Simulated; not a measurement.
**The interstitial Ti_i (tetrahedral) in Si (Fd-3m) at charge 0**

Aim: the structure, spin and electronic states of Ti_i (tetrahedral) in Si (Fd-3m) with charge 0. The model is a cell of 64 host atoms with 1 Ti put in.

Program: an electronic-structure code. Level of theory: plane-wave PAW DFT, PBE; relaxation and single points of a defect supercell. Results are calculated unless marked as measured.

### Step 1. The starting structure

The cell holds 65 atoms: 64 Si and 1 Ti. Cell: a = 10.940 Å, b = 10.940 Å, c = 10.940 Å, α = 90.0°, β = 90.0°, γ = 90.0°. It derives from Si (space group Fd-3m). Nearest the centre at fractional (0.500, 0.500, 0.750): Ti65 at 0.00 Å, Si31 at 2.37 Å, Si46 at 2.37 Å, Si61 at 2.37 Å, Si16 at 2.37 Å, Si49 at 2.73 Å, Si27 at 2.73 Å, Si42 at 2.73 Å.

The host's dielectric constants go in as inputs: 12.98 for the electrons alone, 12.98 with the ions, from a response run on this crystal (DFPT, PBE) at that run's own cell.

The cell's shortest repeat is 10.9 Å.

The run is spin-polarised, with the moment locked to 2 μB.

### Step 2. Relaxing the atoms, PBE

Random displacements of about 0.05 Å break the site symmetry at the start, so that the relaxation can reach a distorted minimum if there is one. Forces are taken at the zone centre alone. The moment is locked at 2 μB to get this spin state; other moments, where tried, are runs of their own.

q0_M2.relax_smeared/input.yaml

```yaml
crystal:
  lattice:
    - [10.93956825, 0.0, 0.0]
    - [0.0, 10.93956825, 0.0]
    - [0.0, 0.0, 10.93956825]
  atoms:
    - { symbol: Si, position: [0.0, 0.0, 0.0] }
    - { symbol: Si, position: [0.0, 0.25, 0.25] }
    - { symbol: Si, position: [0.25, 0.0, 0.25] }
    - { symbol: Si, position: [0.25, 0.25, 0.0] }
    - { symbol: Si, position: [0.125, 0.125, 0.125] }
    - { symbol: Si, position: [0.125, 0.375, 0.375] }
    - { symbol: Si, position: [0.375, 0.125, 0.375] }
    - { symbol: Si, position: [0.375, 0.375, 0.125] }
    - { symbol: Si, position: [0.0, 0.0, 0.5] }
    - { symbol: Si, position: [0.0, 0.25, 0.75] }
    - { symbol: Si, position: [0.25, 0.0, 0.75] }
    - { symbol: Si, position: [0.25, 0.25, 0.5] }
    - { symbol: Si, position: [0.125, 0.125, 0.625] }
    - { symbol: Si, position: [0.125, 0.375, 0.875] }
    - { symbol: Si, position: [0.375, 0.125, 0.875] }
    - { symbol: Si, position: [0.375, 0.375, 0.625] }
    - { symbol: Si, position: [0.0, 0.5, 0.0] }
    - { symbol: Si, position: [0.0, 0.75, 0.25] }
    - { symbol: Si, position: [0.25, 0.5, 0.25] }
    - { symbol: Si, position: [0.25, 0.75, 0.0] }
    - { symbol: Si, position: [0.125, 0.625, 0.125] }
    - { symbol: Si, position: [0.125, 0.875, 0.375] }
    - { symbol: Si, position: [0.375, 0.625, 0.375] }
    - { symbol: Si, position: [0.375, 0.875, 0.125] }
    - { symbol: Si, position: [0.0, 0.5, 0.5] }
    - { symbol: Si, position: [0.0, 0.75, 0.75] }
    - { symbol: Si, position: [0.25, 0.5, 0.75] }
    - { symbol: Si, position: [0.25, 0.75, 0.5] }
    - { symbol: Si, position: [0.125, 0.625, 0.625] }
    - { symbol: Si, position: [0.125, 0.875, 0.875] }
    - { symbol: Si, position: [0.375, 0.625, 0.875] }
    - { symbol: Si, position: [0.375, 0.875, 0.625] }
    - { symbol: Si, position: [0.5, 0.0, 0.0] }
    - { symbol: Si, position: [0.5, 0.25, 0.25] }
    - { symbol: Si, position: [0.75, 0.0, 0.25] }
    - { symbol: Si, position: [0.75, 0.25, 0.0] }
    - { symbol: Si, position: [0.625, 0.125, 0.125] }
    - { symbol: Si, position: [0.625, 0.375, 0.375] }
    - { symbol: Si, position: [0.875, 0.125, 0.375] }
    - { symbol: Si, position: [0.875, 0.375, 0.125] }
    - { symbol: Si, position: [0.5, 0.0, 0.5] }
    - { symbol: Si, position: [0.5, 0.25, 0.75] }
    - { symbol: Si, position: [0.75, 0.0, 0.75] }
    - { symbol: Si, position: [0.75, 0.25, 0.5] }
    - { symbol: Si, position: [0.625, 0.125, 0.625] }
    - { symbol: Si, position: [0.625, 0.375, 0.875] }
    - { symbol: Si, position: [0.875, 0.125, 0.875] }
    - { symbol: Si, position: [0.875, 0.375, 0.625] }
    - { symbol: Si, position: [0.5, 0.5, 0.0] }
    - { symbol: Si, position: [0.5, 0.75, 0.25] }
    - { symbol: Si, position: [0.75, 0.5, 0.25] }
    - { symbol: Si, position: [0.75, 0.75, 0.0] }
    - { symbol: Si, position: [0.625, 0.625, 0.125] }
    - { symbol: Si, position: [0.625, 0.875, 0.375] }
    - { symbol: Si, position: [0.875, 0.625, 0.375] }
    - { symbol: Si, position: [0.875, 0.875, 0.125] }
    - { symbol: Si, position: [0.5, 0.5, 0.5] }
    - { symbol: Si, position: [0.5, 0.75, 0.75] }
    - { symbol: Si, position: [0.75, 0.5, 0.75] }
    - { symbol: Si, position: [0.75, 0.75, 0.5] }
    - { symbol: Si, position: [0.625, 0.625, 0.625] }
    - { symbol: Si, position: [0.625, 0.875, 0.875] }
    - { symbol: Si, position: [0.875, 0.625, 0.875] }
    - { symbol: Si, position: [0.875, 0.875, 0.625] }
    - { symbol: Ti, position: [0.5, 0.5, 0.750332], spin: 2.0 }
  host:
    repeats: [2, 2, 2]
    atoms:
      - { symbol: Si, position: [0.0, 0.0, 0.0] }
      - { symbol: Si, position: [0.0, 0.5, 0.5] }
      # ... 6 more atoms of the perfect host
basis:
  ecutwfc: 420
  xc_grid: 2
hamiltonian:
  xc: pbe
kpoints:
  mp_grid: { grid: [1, 1, 1] }
magnetization:
  spin_polarized: true
  initial_magnetization: 2
  spin_locking: { lock_magnetization: hard }
scf:
  occupations: { method: fermi_dirac, width: 0.01 }
  max_iter: 80
output:
  forces: true
  charged_corrections:
    epsilon: 12.98
    static_epsilon: 12.98
    defect_position: [0.5, 0.5, 0.750332]
relax:
  f_tol: 0.01
  max_steps: 80
  random_displacement: { amplitude: 0.05, seed: 683 }
checkpoint:
  write: "../q0_M2.relax_smeared.run"
  compress: false
  write_wavefunctions: true
  write_every: 100000
```

Run with:

```bash
$ dft run input.yaml --threads 4 --pin off --max-ram 9420MiB --backend cpu --events-out ev --progress --plain --runs-dir out
```

Numbers of over 12 decimals in the logs are rounded to 6 here.

What it wrote:

```text
[... repeated set-up lines and file paths are left out, and long positions are rounded to six places ...]
Engine: dft, aarch64-unknown-linux-gnu
Pseudopotentials: kind: paw
Pseudopotential: Si, paw, valence charge 4, recommended cutoff 420 eV (normal), Si.paw
Pseudopotential: Ti, paw, valence charge 12, recommended cutoff 420 eV (normal), Ti.paw
Functional definition: PBE
  parameter kappa = 0.804
  parameter beta = 0.066725
  exchange = pbe_x(kappa = kappa, mu = beta*pi^2/3)
  correlation = pbe_c(beta = beta)
Crystal: 65 atoms, lattice volume = 1309.184 Å³
Basis set: ecut = 420 eV, 25677 PW (Γ), exchange–correlation on 150×150×150 points (8 copies of the dense FFT grid, shifted against one another)
Bands: 200, of which v1, the nominal top of the filled ones, is band 134 counted from 1 (133 counted from 0)
Symmetry: 1 space group operations
k-points: 1
Non-local potential: Si, projectors of the file, l = 0: 2, l = 1: 2, l = 2: 2
Non-local potential: Ti, projectors of the file, l = 0: 3, l = 1: 2, l = 2: 3, l = 3: 1
PAW form: soft (Blöchl's): semilocal exchange-correlation on the pseudo side does not see the compensation charge
PAW one-centre angular grid: Si, 110 points (default); XC on 64 Gauss nodes
PAW one-centre angular grid: Ti, 590 points (default); XC on 64 Gauss nodes
Initial density: superposition of atomic densities (chi_scale 0.1, normalization cell)
Starting moments: Σ|m| = 2 μB on 1 of 65 sites
Initial wavefunctions: pseudopotential atomic-orbital guess
Functional: x = pbe(κ = 0.804, μ = 0.219515), c = pbe(β = 0.066725)
SCF iter   1: F=—  HF=-43187.915628 eV  |F-HF|=—  |Δ(HF+E_count)|=         —  Δρ=2.42e-2 (↑2.39e-2 ↓2.42e-2)  dr2=2.90e1  dr2_m=3.74e-1  M=2.000 μB ∫|m|=2.278 μB  β_m=0.30  ethr=3.10e-3  ⟨swp⟩=6.0  Hψ=1807  notcnv=0  defer=84
preconditioner: auto → Kerker (q_TF=auto, 2.095 Å⁻¹)  [metal: Δε(μ)=0.014 eV  Ē_g=8.029 eV  σ=0.010 eV  W_gap=0.35  n_scr=202 (ndim 8)  ℏωp=16.5 eV  f_vac=0.000  D(μ)=44.68/eV (n_scr^D=340)]
spin=Collinear: Kerker preconditioning applied to the charge; magnetization (m = ρ↑ − ρ↓) channel mixes plain (no charge-response kernel on spin).
SCF iter   2: F=—  HF=-43186.155219 eV  |F-HF|=—  |Δ(HF+E_count)|=    1.76e0  Δρ=1.87e-2 (↑1.83e-2 ↓1.87e-2)  dr2=1.87e1  dr2_m=2.23e-1  M=2.000 μB ∫|m|=2.318 μB  β_m=0.64  ethr=3.10e-3  ⟨swp⟩=1.5  Hψ=462  notcnv=0  defer=92
SCF iter   3: F=—  HF=-43182.792516 eV  |F-HF|=—  |Δ(HF+E_count)|=    3.36e0  Δρ=3.16e-3 (↑3.16e-3 ↓2.43e-3)  dr2=6.80e-1  dr2_m=1.79e-2  M=2.000 μB ∫|m|=2.425 μB  β_m=0.76  ethr=3.10e-3  ⟨swp⟩=3.5  Hψ=696  notcnv=0  defer=113
SCF iter   4: F=—  HF=-43183.072731 eV  |F-HF|=—  |Δ(HF+E_count)|=   2.80e-1  Δρ=1.44e-3 (↑1.44e-3 ↓1.12e-3)  dr2=1.19e-1  dr2_m=6.56e-3  M=2.000 μB ∫|m|=2.359 μB  β_m=0.88  ethr=2.54e-4  ⟨swp⟩=3.0  Hψ=760  notcnv=0  defer=108
SCF iter   5: F=—  HF=-43183.174831 eV  |F-HF|=—  |Δ(HF+E_count)|=         —  Δρ=1.16e-3 (↑1.16e-3 ↓6.52e-4)  dr2=1.33e-2  dr2_m=8.43e-3  M=2.000 μB ∫|m|=2.253 μB  β_m=0.88  ethr=4.44e-5  ⟨swp⟩=3.0  Hψ=646  notcnv=0  defer=108
SCF iter   6: F=—  HF=-43183.179117 eV  |F-HF|=—  |Δ(HF+E_count)|=   4.29e-3  Δρ=4.95e-4 (↑1.40e-4 ↓4.95e-4)  dr2=1.46e-2  dr2_m=6.09e-4  M=2.000 μB ∫|m|=2.233 μB  β_m=0.94  ethr=4.95e-6  ⟨swp⟩=2.5  Hψ=706  notcnv=0  defer=108
SCF iter   7: F=—  HF=-43183.181532 eV  |F-HF|=—  |Δ(HF+E_count)|=   2.41e-3  Δρ=7.74e-5 (↑7.10e-5 ↓7.74e-5)  dr2=4.55e-4  dr2_m=1.60e-5  M=2.000 μB ∫|m|=2.224 μB  β_m=0.94  ethr=4.95e-6  ⟨swp⟩=2.0  Hψ=691  notcnv=0  defer=108
SCF iter   8: F=—  HF=-43183.181516 eV  |F-HF|=—  |Δ(HF+E_count)|=   1.60e-5  Δρ=2.98e-5 (↑2.00e-5 ↓2.98e-5)  dr2=7.87e-5  dr2_m=2.57e-6  M=2.000 μB ∫|m|=2.221 μB  β_m=0.97  ethr=1.70e-7  ⟨swp⟩=2.0  Hψ=668  notcnv=0  defer=108
SCF iter   9: F=—  HF=-43183.181525 eV  |F-HF|=—  |Δ(HF+E_count)|=   8.78e-6  Δρ=1.33e-5 (↑1.01e-5 ↓1.33e-5)  dr2=7.50e-6  dr2_m=9.43e-7  M=2.000 μB ∫|m|=2.220 μB  β_m=0.99  ethr=2.94e-8  ⟨swp⟩=2.5  Hψ=686  notcnv=0  defer=108
SCF iter  10: F=—  HF=-43183.181530 eV  |F-HF|=—  |Δ(HF+E_count)|=   4.54e-6  Δρ=9.43e-6 (↑6.70e-6 ↓9.43e-6)  dr2=4.43e-6  dr2_m=4.45e-7  M=2.000 μB ∫|m|=2.219 μB  β_m=0.99  ethr=2.80e-9  ⟨swp⟩=2.0  Hψ=669  notcnv=0  defer=108
SCF iter  11: F=—  HF=-43183.181531 eV  |F-HF|=—  |Δ(HF+E_count)|=   1.07e-6  Δρ=4.89e-6 (↑1.87e-6 ↓4.89e-6)  dr2=9.68e-7  dr2_m=9.23e-8  M=2.000 μB ∫|m|=2.219 μB  β_m=1.00  ethr=1.65e-9  ⟨swp⟩=2.0  Hψ=668  notcnv=0  defer=108
SCF iter  12: F=—  HF=-43183.181531 eV  |F-HF|=—  |Δ(HF+E_count)|=   4.82e-7  Δρ=2.70e-6 (↑2.70e-6 ↓2.49e-6)  dr2=5.13e-7  dr2_m=3.71e-8  M=2.000 μB ∫|m|=2.219 μB  β_m=1.00  ethr=3.61e-10  ⟨swp⟩=2.5  Hψ=671  notcnv=0  defer=108
SCF iter  13: F=-43183.181530 eV  HF=-43183.181531 eV  |F-HF|=8.51e-7  |Δ(HF+E_count)|=   1.47e-7  Δρ=2.30e-6 (↑2.30e-6 ↓2.22e-6)  dr2=8.95e-7  dr2_m=1.44e-9  M=2.000 μB ∫|m|=2.219 μB  ethr=1.91e-10  ⟨swp⟩=2.0  Hψ=1081  notcnv=0
SCF 1 converged in 13 iterations: F = -43183.181530 eV  dr2 = 8.95e-7
  greatest PAW one-centre occupation: 0.999 electrons in one spin orbital (limit 2), on the Ti atom at site 64 (counted from 0), in its partial waves of l = 0
relax step   1: F+E_penalty+E_count = -43183.18153037 eV  Δ(F+E_penalty+E_count) = +0.000e0 eV  max|allowed force component| = 1.943e0 eV/Å  Δτ_max = 0.0000 Å  (13 SCF iters, dr2 threshold 2.50e-6 eV, accepted)
[... the SCF cycles and remarks between the steps are left out from here to the last step ...]
relax step   2: F+E_penalty+E_count = -43184.54561110 eV  Δ(F+E_penalty+E_count) = -1.364e0 eV  max|allowed force component| = 6.171e-1 eV/Å  Δτ_max = 0.0979 Å  (6 SCF iters, dr2 threshold 1.00e-4 eV, accepted)
relax step   3: F+E_penalty+E_count = -43184.64021684 eV  Δ(F+E_penalty+E_count) = -9.461e-2 eV  max|allowed force component| = 1.733e-1 eV/Å  Δτ_max = 0.0539 Å  (7 SCF iters, dr2 threshold 2.38e-5 eV, accepted)
relax step   4: F+E_penalty+E_count = -43184.60498587 eV  Δ(F+E_penalty+E_count) = +3.523e-2 eV  max|allowed force component| = 3.199e-1 eV/Å  Δτ_max = 0.0846 Å  (7 SCF iters, dr2 threshold 2.37e-6 eV, rejected (line search))
relax step   5: F+E_penalty+E_count = -43184.66013264 eV  Δ(F+E_penalty+E_count) = -1.992e-2 eV  max|allowed force component| = 3.590e-2 eV/Å  Δτ_max = 0.0228 Å  (8 SCF iters, accepted)
relax step   6: F+E_penalty+E_count = -43184.66121876 eV  Δ(F+E_penalty+E_count) = -1.086e-3 eV  max|allowed force component| = 1.489e-2 eV/Å  Δτ_max = 0.0078 Å  (7 SCF iters, accepted)
SCF iter   1: F=—  HF=-43184.662141 eV  |F-HF|=—  |Δ(HF+E_count)|=         —  Δρ=6.18e-5 (↑6.18e-5 ↓6.18e-5)  dr2=9.42e-5  dr2_m=1.89e-5  M=2.000 μB ∫|m|=2.286 μB  β_m=0.65  ethr=5.09e-7  ⟨swp⟩=4.0  Hψ=932  notcnv=0  defer=108
SCF iter   2: F=—  HF=-43184.661452 eV  |F-HF|=—  |Δ(HF+E_count)|=   6.90e-4  Δρ=2.73e-5 (↑2.56e-5 ↓2.73e-5)  dr2=1.51e-5  dr2_m=3.33e-6  M=2.000 μB ∫|m|=2.286 μB  β_m=0.65  ethr=3.52e-8  ⟨swp⟩=2.0  Hψ=723  notcnv=0  defer=108
SCF iter   3: F=—  HF=-43184.661454 eV  |F-HF|=—  |Δ(HF+E_count)|=   2.71e-6  Δρ=5.30e-6 (↑3.38e-6 ↓5.30e-6)  dr2=6.48e-7  dr2_m=9.09e-8  M=2.000 μB ∫|m|=2.286 μB  β_m=0.74  ethr=5.62e-9  ⟨swp⟩=2.0  Hψ=667  notcnv=0  defer=108
SCF iter   4: F=—  HF=-43184.661455 eV  |F-HF|=—  |Δ(HF+E_count)|=   2.55e-7  Δρ=1.91e-6 (↑1.05e-6 ↓1.91e-6)  dr2=6.58e-8  dr2_m=1.71e-8  M=2.000 μB ∫|m|=2.286 μB  β_m=0.87  ethr=2.42e-10  ⟨swp⟩=2.0  Hψ=668  notcnv=0  defer=108
iter 5 did not close the SCF: its close was put off for a magnetic moment that had not settled (scf_convergence_deferred on its scf_iter line)
SCF iter   5: F=-43184.661455 eV  HF=-43184.661455 eV  |F-HF|=1.24e-8  |Δ(HF+E_count)|=   7.16e-8  Δρ=6.55e-7 (↑4.65e-7 ↓6.55e-7)  dr2=2.53e-8  dr2_m=1.73e-9  M=2.000 μB ∫|m|=2.286 μB  β_m=0.93  ethr=2.45e-11  ⟨swp⟩=2.5  Hψ=1187  notcnv=0
SCF iter   6: F=-43184.661455 eV  HF=-43184.661455 eV  |F-HF|=9.90e-10  |Δ(HF+E_count)|=   7.70e-9  Δρ=1.49e-7 (↑1.12e-7 ↓1.49e-7)  dr2=2.02e-9  dr2_m=7.32e-11  M=2.000 μB ∫|m|=2.286 μB  ethr=9.43e-12  ⟨swp⟩=1.0  Hψ=1075  notcnv=0
SCF 7 converged in 6 iterations: F = -43184.661455 eV  dr2 = 2.02e-9
relax step   7: F+E_penalty+E_count = -43184.66145467 eV  Δ(F+E_penalty+E_count) = -2.359e-4 eV  max|allowed force component| = 6.267e-3 eV/Å  Δτ_max = 0.0031 Å  (6 SCF iters, accepted)
NSCF: frozen V_eff on 1 k-points
the band table was solved once a step of the walk had ended and its energy, with any forces and stress, was formed, with the checks that follow a solve (2221 applications of the Hamiltonian). They found nothing against the state; [...]
SCF converged after 6 iterations
Stability checked in part: among states of this total moment the steps that led to this state did not find it unstable. No probe was made; neither looks for a lower state of another moment (fixed_total_moment; see scf.lower_state_search)
Magnetization: 2.0000 μB (135.0000 up, 133.0000 down)
Absolute magnetization: 2.2930 μB (∫|ρ↑−ρ↓|, with the PAW one-centre terms)
Spin contamination: 0.0166 ħ² per cell (⟨S²⟩ above its minimum at these occupations)
Per-site moments (μB) at R_I (Å): [(0.00527628, 0.976507), (0.00530262, 0.976541), (0.00530291, 0.976505), [... 62 left out ...]
Free energy (F): -43184.661455 eV
Harris-Foulkes:  -43184.661455 eV  (|F-HF|=9.90e-10)
Internal energy: -43184.661396 eV  (E = F + TS)
E sigma→0 (E₀):  -43184.661425 eV
Entropy (-TS):   -0.000059 eV (-0.001 meV/atom)
Fermi energy:    6.563850 (↑ 6.659100, ↓ 6.563197) eV
--- Per-component energies (eV) ---
  E_band       = 76.493143
  E_kinetic    = 2865.437992
  E_local      = -3759.690930  (includes V_loc(G=0)·N_el)
  E_nonlocal   = 1661.522719
  E_hartree    = 1376.684949
  E_xc         = -3626.274343
  E_vxc        = -3110.203530  (∫ρ·V_xc dr)
  E_paw        = -33869.258611  (= ΣΔE_a)
  E_vpaw       = -333.945197  (= ΣTr[D̂ρ^β])
  E_aug_tail   = 0.000503  (compensation charges beyond the density's cutoff)
  E_ewald      = -7833.083675
  E_smearing   = -0.000059  (= −TS)
  E_closure    = -0.000000  (closes the sum)
  Σ components = -43184.661455   (vs F -43184.661455, Δ=0.00e0)
--- Forces (eV/Å), atoms counted from 1 ---
  atom   1  Si     0.00028692     0.00021954     0.00102272
  atom   2  Si    -0.00098270     0.00137637     0.00022123
  [... 13 atoms left out ...]
  atom  16  Si    -0.00251457    -0.00148934     0.00308065
  [... 10 atoms left out ...]
  atom  27  Si    -0.00102462    -0.00131565    -0.00131707
  [... 3 atoms left out ...]
  atom  31  Si    -0.00325857    -0.00249536    -0.00241590
  [... 10 atoms left out ...]
  atom  42  Si    -0.00181034    -0.00202560    -0.00364833
  [... 3 atoms left out ...]
  atom  46  Si    -0.00102537     0.00051414    -0.00081586
  [... 2 atoms left out ...]
  atom  49  Si     0.00223489     0.00143805     0.00116630
  [... 8 atoms left out ...]
  atom  58  Si     0.00543631    -0.00271940    -0.00080904
  atom  59  Si    -0.00214204     0.00626719    -0.00177831
  [... 1 atom left out ...]
  atom  61  Si     0.00356959     0.00116020     0.00470054
  [... 3 atoms left out ...]
  atom  65  Ti     0.00267330     0.00185999     0.00573079
  max |Σ_I F_I| component: 3.96e-6 eV/Å
--- Band table (eV) ---
  k-point 0 ↑: bands = ["-50.2197", "-26.6491", "-26.6475", "-26.4846", [... 192 left out ...] "10.9236", "10.9237", "10.9545", "10.9566"]
  k-point 0 ↓: bands = ["-49.8123", "-26.1849", "-26.1823", "-26.1820", [... 192 left out ...] "10.9454", "10.9455", "10.9792", "10.9793"]
--- Relaxed structure (7 steps of the walk, 6 accepted, 0 SCFs on fresh bases) ---
  F+E_penalty+E_count = -43184.66145467 eV   max|allowed force component| = 6.267e-3 eV/Å
  atoms:
    - { symbol: Si, position: [-8.437991003290306e-5, 7.733639588842906e-5, -0.000326] }
    - { symbol: Si, position: [-9.50862830380727e-5, 0.250463, 0.250145] }
    [... 13 atoms left out ...]
    - { symbol: Si, position: [0.371433, 0.371582, 0.617051] }
    [... 10 atoms left out ...]
    - { symbol: Si, position: [0.249069, 0.499748, 0.750524] }
    [... 3 atoms left out ...]
    - { symbol: Si, position: [0.371410, 0.633150, 0.878699] }
    [... 10 atoms left out ...]
    - { symbol: Si, position: [0.499581, 0.249217, 0.750540] }
    [... 3 atoms left out ...]
    - { symbol: Si, position: [0.632946, 0.371533, 0.878681] }
    [... 2 atoms left out ...]
    - { symbol: Si, position: [0.499532, 0.499705, 0.000966] }
    [... 8 atoms left out ...]
    - { symbol: Si, position: [0.498944, 0.756861, 0.751075] }
    - { symbol: Si, position: [0.756657, 0.499087, 0.751077] }
    [... 1 atom left out ...]
    - { symbol: Si, position: [0.628250, 0.628453, 0.621613] }
    [... 3 atoms left out ...]
    - { symbol: Ti, position: [0.499810, 0.499993, 0.750141] }
```

Elapsed: 1.8 min, on 4 threads of Arm Neoverse V1, shared host; peak memory 1.8 GiB; 7 min of CPU time.

Relaxation path:

| step | energy less that of the first step (eV) | largest force component (eV/Å) |
| --- | --- | --- |
| 1 | 0.0000 | 1.9429 |
| 2 | -1.3641 | 0.6171 |
| 3 | -1.4587 | 0.1733 |
| 4 | -1.4235 | 0.3199 |
| 5 | -1.4786 | 0.0359 |
| 6 | -1.4797 | 0.0149 |
| 7 | -1.4799 | 0.0063 |

Relaxation step 4 was tried and not accepted.

The atoms that moved most (Å, from the sites as typed, ahead of the random displacement, the mean shift of all atoms taken out):

| atom | dx | dy | dz | length |
| --- | --- | --- | --- | --- |
| Si31 | -0.041 | 0.086 | 0.041 | 0.104 |
| Si46 | 0.086 | -0.041 | 0.041 | 0.103 |
| Si16 | -0.040 | -0.041 | -0.086 | 0.103 |
| Si57 | -0.013 | -0.013 | -0.073 | 0.076 |
| Si20 | -0.050 | 0.023 | 0.051 | 0.075 |
| Si36 | 0.022 | -0.050 | 0.051 | 0.075 |
| Si12 | -0.050 | -0.051 | -0.022 | 0.075 |
| Si58 | -0.013 | 0.072 | 0.013 | 0.074 |

The largest force component ends at 0.0063 eV/Å, within the tolerance of 0.01 eV/Å. The energy fell by 1.48 eV, counted from the randomly displaced start.

Neighbours of Ti65 at the end:

| atom | distance (Å) |
| --- | --- |
| Si61 | 2.434 |
| Si16 | 2.463 |
| Si31 | 2.464 |
| Si46 | 2.464 |
| Si27 | 2.743 |
| Si42 | 2.743 |
| Si49 | 2.744 |
| Si59 | 2.810 |
| Si58 | 2.810 |
| Si57 | 2.811 |

(Continued in part 2 of 2.)

[Logs are printed without paths, hosts, clocks, repeated set-up lines and the standing remarks that a program may print on its own settings, such as how far it seeks lower states.]

[Hosts, paths, dates, database ids (printed as entryN), source tags and the programs' standing remarks are cut or masked in the printed files.]

[A defect's name tells the site on which it was built; relaxed atoms can leave that site.]

[For some hosts the program warned that the k-mesh of the response run may be too coarse for force constants and the static dielectric constant; such warnings are not shown here.]
